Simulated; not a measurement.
# Elastic response of SiH13C6BrN2 (P2_1/c) (92 atoms), part 3 of 3

How stiff is SiH13C6BrN2 (P2_1/c) (92 atoms), and how do its levels respond to strain?

Kohn-Sham DFT, PBEsol, PAW (set soft_2), plane waves.

The cell: 4 Si, 52 H, 24 C, 4 Br and 8 N. Sampling is at Γ alone.

So far. Step 10 (Stretched by 1 % along x): The relaxation converged after 4 steps, 0.0886 eV below its start, with a largest force component of 0.031 eV/Å. Step 10 (Stretched by 1 % along x): Stretched by 1 % along x: the energy stands 0.00712 eV above that of the reference, at a pressure of -0.0367 GPa.

## Step 11: Compressed by 1 % along x

The relaxed cell is strained along x alone, which gives the stiffness along x and its coupling to y and z.

File input.yaml:

```yaml
crystal:
  lattice:
    - [10.53427, 0.0, 0.23598]
    - [0.0, 9.09707, 0.0]
    - [-5.01475, 0.0, 11.34156]
  atoms:
    [... the 92 atom lines of step 4 ...]
kpoints:
  mp_grid: { grid: [1, 1, 1] }
hamiltonian:
  xc: pbesol
scf:
  occupations: { method: fixed }
output:
  forces: true
  eigenvalues: true
  stress: true
relax:
  f_tol: 0.05
  max_steps: 70
```

On the command line:

```
$ dft run input.yaml --threads 4 --pin off --max-ram 8192MiB --backend cpu --events-out ev --progress --plain --runs-dir out
```

Numbers of over 12 decimals in the logs are rounded to 6 here.

Output:

```text
[...]
Crystal: 92 atoms, lattice volume = 1097.638 Å³
Basis set: ecut = 420 eV, 21461 PW (Γ), exchange–correlation on 144×128×180 points (8 copies of the dense FFT grid, shifted against one another)
Bands: 208, of which v1, the nominal top of the filled ones, is band 116 counted from 1 (115 counted from 0)
Symmetry: 4 space group operations
[...]
k-points: 1
[...]
SCF iter   1: F=—  HF=-23214.612043 eV  |F-HF|=—  |Δ(HF+E_count)|=         —  Δρ=7.66e-3  dr2=1.17e0  ethr=1.77e-3  ⟨swp⟩=5.0  Hψ=760  notcnv=0  defer=89
[...]
SCF iter   6: F=—  HF=-23214.309864 eV  |F-HF|=—  |Δ(HF+E_count)|=   1.23e-4  Δρ=6.30e-5  dr2=5.11e-5  ethr=1.83e-7  ⟨swp⟩=2.0  Hψ=228  notcnv=0  defer=90
SCF iter   7: F=-23214.309898 eV  HF=-23214.309900 eV  |F-HF|=1.33e-6  |Δ(HF+E_count)|=   3.54e-5  Δρ=2.72e-5  dr2=9.34e-6  ethr=2.20e-8  ⟨swp⟩=17.0  Hψ=1698  notcnv=0
SCF 1 converged in 7 iterations: F = -23214.309898 eV  dr2 = 9.34e-6
[...]
relax step   1: F+E_penalty+E_count = -23214.30989823 eV  Δ(F+E_penalty+E_count) = +0.000e0 eV  max|allowed force component| = 4.603e-1 eV/Å  Δτ_max = 0.0000 Å  (7 SCF iters, dr2 threshold 6.25e-5 eV, accepted)
[...]
relax step   2: F+E_penalty+E_count = -23214.38900116 eV  Δ(F+E_penalty+E_count) = -7.910e-2 eV  max|allowed force component| = 1.840e-1 eV/Å  Δτ_max = 0.0396 Å  (6 SCF iters, dr2 threshold 1.32e-5 eV, accepted)
[...]
relax step   3: F+E_penalty+E_count = -23214.39903650 eV  Δ(F+E_penalty+E_count) = -1.004e-2 eV  max|allowed force component| = 9.139e-2 eV/Å  Δτ_max = 0.0417 Å  (8 SCF iters, accepted)
[...]
relax step   4: F+E_penalty+E_count = -23214.40103010 eV  Δ(F+E_penalty+E_count) = -1.994e-3 eV  max|allowed force component| = 3.433e-2 eV/Å  Δτ_max = 0.0249 Å  (7 SCF iters, accepted)
SCF converged after 7 iterations
Free energy (F): -23214.401030 eV
[...]
Internal energy: -23214.401030 eV  (E = F + TS)
E sigma→0 (E₀):  -23214.401030 eV
Fermi energy:    -0.442880 eV
[...]
Σ components = -23214.401030   (vs F -23214.401030, Δ=0.00e0)
--- Forces (eV/Å), atoms counted from 1 ---
  atom   1  Si    -0.02062139     0.00390437    -0.00940558
  atom   2  Si     0.02062139     0.00390437     0.00940558
  atom   3  Si     0.02062139    -0.00390437     0.00940558
  atom   4  Si    -0.02062139    -0.00390437    -0.00940558
[...]
atom  92  N     -0.02023527     0.00373011     0.02515546
  max |Σ_I F_I| component: 1.39e-17 eV/Å
--- Stress (GPa, compression-positive) ---
        0.135969       0.000000      -0.037869
        0.000000       0.075911       0.000000
       -0.037870       0.000000       0.001448
  P = ⅓ Tr σ = 0.0711 GPa (0.711 kbar)
--- Band table (eV) ---
[...]
--- Relaxed structure (4 steps of the walk, 4 accepted, 0 SCFs on fresh bases) ---
  F+E_penalty+E_count = -23214.40103010 eV   max|allowed force component| = 3.433e-2 eV/Å
  atoms:
    - { symbol: Si, position: [0.163421, 0.376765, 0.228494] }
    - { symbol: Si, position: [0.836579, 0.876765, 0.271506] }
    - { symbol: Si, position: [0.836579, 0.623235, 0.771506] }
    - { symbol: Si, position: [0.163421, 0.123235, 0.728494] }
[...]
- { symbol: N, position: [0.541186, 0.135118, 0.731877] }
```

Run time: 27 s. Hardware: 4 threads of Arm Neoverse V1, shared host; peak memory 1.1 GiB; 1.7 min of CPU time.

The relaxation converged after 4 steps, 0.0911 eV below its start, with a largest force component of 0.034 eV/Å.

Compressed by 1 % along x: the energy stands 0.00911 eV above that of the reference, at a pressure of 0.0711 GPa.

## Step 12: Sheared by 2 % in xy

A shear of the relaxed cell gives the modulus that volume changes can't reach.

input.yaml, the sections that differ from step 11:

```yaml
crystal:
  lattice:
    - [10.64068, 0.10641, 0.23598]
    - [0.09097, 9.09707, 0.0]
    - [-5.0654, -0.05065, 11.34156]
  atoms:
    [... the 92 atom lines of step 4 ...]
# kpoints, hamiltonian, scf, output, relax: as in step 11
```

Output:

```text
[...]
Crystal: 92 atoms, lattice volume = 1108.615 Å³
Basis set: ecut = 420 eV, 21681 PW (Γ), exchange–correlation on 144×128×180 points (8 copies of the dense FFT grid, shifted against one another)
Bands: 208, of which v1, the nominal top of the filled ones, is band 116 counted from 1 (115 counted from 0)
Symmetry: 2 space group operations
[...]
k-points: 1
[...]
SCF iter   1: F=—  HF=-23214.632271 eV  |F-HF|=—  |Δ(HF+E_count)|=         —  Δρ=7.57e-3  dr2=1.11e0  ethr=1.77e-3  ⟨swp⟩=5.0  Hψ=760  notcnv=0  defer=90
[...]
SCF iter   6: F=—  HF=-23214.351503 eV  |F-HF|=—  |Δ(HF+E_count)|=   1.16e-4  Δρ=6.25e-5  dr2=5.12e-5  ethr=1.88e-7  ⟨swp⟩=2.0  Hψ=231  notcnv=0  defer=90
SCF iter   7: F=-23214.351536 eV  HF=-23214.351538 eV  |F-HF|=1.82e-6  |Δ(HF+E_count)|=   3.56e-5  Δρ=2.77e-5  dr2=1.01e-5  ethr=2.21e-8  ⟨swp⟩=20.0  Hψ=1642  notcnv=0
SCF 1 converged in 7 iterations: F = -23214.351536 eV  dr2 = 1.01e-5
[...]
relax step   1: F+E_penalty+E_count = -23214.35153631 eV  Δ(F+E_penalty+E_count) = +0.000e0 eV  max|allowed force component| = 3.709e-1 eV/Å  Δτ_max = 0.0000 Å  (7 SCF iters, dr2 threshold 6.25e-5 eV, accepted)
[...]
relax step   2: F+E_penalty+E_count = -23214.39878858 eV  Δ(F+E_penalty+E_count) = -4.725e-2 eV  max|allowed force component| = 1.221e-1 eV/Å  Δτ_max = 0.0290 Å  (6 SCF iters, dr2 threshold 8.60e-6 eV, accepted)
[...]
relax step   3: F+E_penalty+E_count = -23214.40283082 eV  Δ(F+E_penalty+E_count) = -4.042e-3 eV  max|allowed force component| = 4.462e-2 eV/Å  Δτ_max = 0.0257 Å  (7 SCF iters, accepted)
SCF converged after 7 iterations
Free energy (F): -23214.402831 eV
[...]
Internal energy: -23214.402831 eV  (E = F + TS)
E sigma→0 (E₀):  -23214.402831 eV
Fermi energy:    -0.493873 eV
[...]
Σ components = -23214.402831   (vs F -23214.402831, Δ=0.00e0)
--- Forces (eV/Å), atoms counted from 1 ---
  atom   1  Si    -0.04462070    -0.02866112    -0.01700118
  atom   2  Si    -0.03959405     0.03079526    -0.01527204
  atom   3  Si     0.04462070     0.02866112     0.01700118
  atom   4  Si     0.03959405    -0.03079526     0.01527204
[...]
atom  92  N     -0.03927381     0.01467229     0.01155483
  max |Σ_I F_I| component: 1.39e-17 eV/Å
--- Stress (GPa, compression-positive) ---
        0.004670      -0.065645      -0.013980
       -0.065646       0.052554      -0.008906
       -0.013981      -0.008906      -0.014235
  P = ⅓ Tr σ = 0.0143 GPa (0.143 kbar)
--- Band table (eV) ---
[...]
--- Relaxed structure (3 steps of the walk, 3 accepted, 0 SCFs on fresh bases) ---
  F+E_penalty+E_count = -23214.40283082 eV   max|allowed force component| = 4.462e-2 eV/Å
  atoms:
    - { symbol: Si, position: [0.164771, 0.376893, 0.226995] }
    - { symbol: Si, position: [0.835317, 0.876825, 0.272548] }
    - { symbol: Si, position: [0.835229, 0.623107, 0.773005] }
    - { symbol: Si, position: [0.164683, 0.123175, 0.727452] }
[...]
- { symbol: N, position: [0.538436, 0.133726, 0.729913] }
```

Run time: 20 s. Hardware: 4 threads; peak memory 1.1 GiB.

The relaxation converged after 3 steps, 0.0513 eV below its start, with a largest force component of 0.045 eV/Å.

Sheared by 2 % in xy: the energy stands 0.00731 eV above that of the reference, at a pressure of 0.0143 GPa.

## Step 13: Pressure against volume

Atoms are relaxed at each volume, in the scaled cell.

| volume change (%) | volume (Å³/atom) | energy change (meV/atom) | pressure (GPa) | largest move on relaxing (Å) | bonds | gap (eV) |
| --- | --- | --- | --- | --- | --- | --- |
| -10 | 10.846 | 2.41 | 0.73 | 0.37 | 88 | 4.02 |
| -6 | 11.328 | 0.90 | 0.41 | 0.15 | 88 | 4.00 |
| -3 | 11.690 | 0.26 | 0.15 | 0.07 | 88 | 3.97 |
| +0 | 12.051 | 0.00 | 0.01 | - | 88 | 3.95 |
| +3 | 12.413 | 0.18 | -0.09 | 0.07 | 88 | 3.93 |
| +6 | 12.774 | 0.56 | -0.16 | 0.14 | 88 | 3.90 |

## Step 14: Uniaxial strain and shear

Stress (GPa, compression positive) less that of the relaxed cell, atoms relaxed:

| strain | xx | yy | zz | xy | energy change (meV/atom) |
| --- | --- | --- | --- | --- | --- |
| stretched by 1 % along x | -0.114 | -0.010 | -0.015 | 0.000 | 0.08 |
| compressed by 1 % along x | 0.140 | 0.035 | 0.008 | 0.000 | 0.10 |
| sheared by 2 % in xy | 0.009 | 0.011 | -0.007 | -0.066 | 0.08 |

## Step 15: Findings

The bulk modulus, from the slope of pressure against ln V over the three points nearest the relaxed volume, is 4.01 GPa; between neighbouring points the slope runs 7.3, 8.1, 4.7, 3.3 and 2.6 GPa from the smallest volume up, without a steady fall, so no pressure derivative is given. The curvature of the energy over the same three points gives 6.53 GPa instead, so stress and energy disagree and the modulus is uncertain by that much. The gap goes from 4.02 eV at the smallest volume to 3.90 eV at the largest, -0.7 eV per unit of ln V by a straight line, on the run's k-points. In the Cartesian axes of the cell, finite differences give C11 = 12.7, C12 = 2.25, C13 = 1.19 and C66 = 3.28 GPa (the shear of 2 % is the engineering strain, εxy = 0.01).

Caveats: Strains are finite and relaxations stop at the force tolerance of the input, which can leave moduli too stiff; they are those of a static cell at zero temperature. Volumes are changed with the cell's shape held, so in an anisotropic solid the modulus lies over the one under free hydrostatic load. The program notes that the SCF threshold of the relaxations is loose for the stress. The reference functional has no dispersion term, which matters for the binding between molecules or layers. The cell edges changed by -2, +17 and -6 % with the Γ point alone; in so small a cell a change of shape can follow the discrete levels, so shape, energy gain and any gap at the end may be artefacts of the sampling.

The DFT runs together took 6.3 min of wall time.

[Logs are printed without paths, hosts, clocks, repeated set-up lines and the standing remarks that a program may print on its own settings, such as how far it seeks lower states.]

[Hosts, paths, dates, database ids (printed as entryN), source tags and the programs' standing remarks are cut or masked in the printed files.]
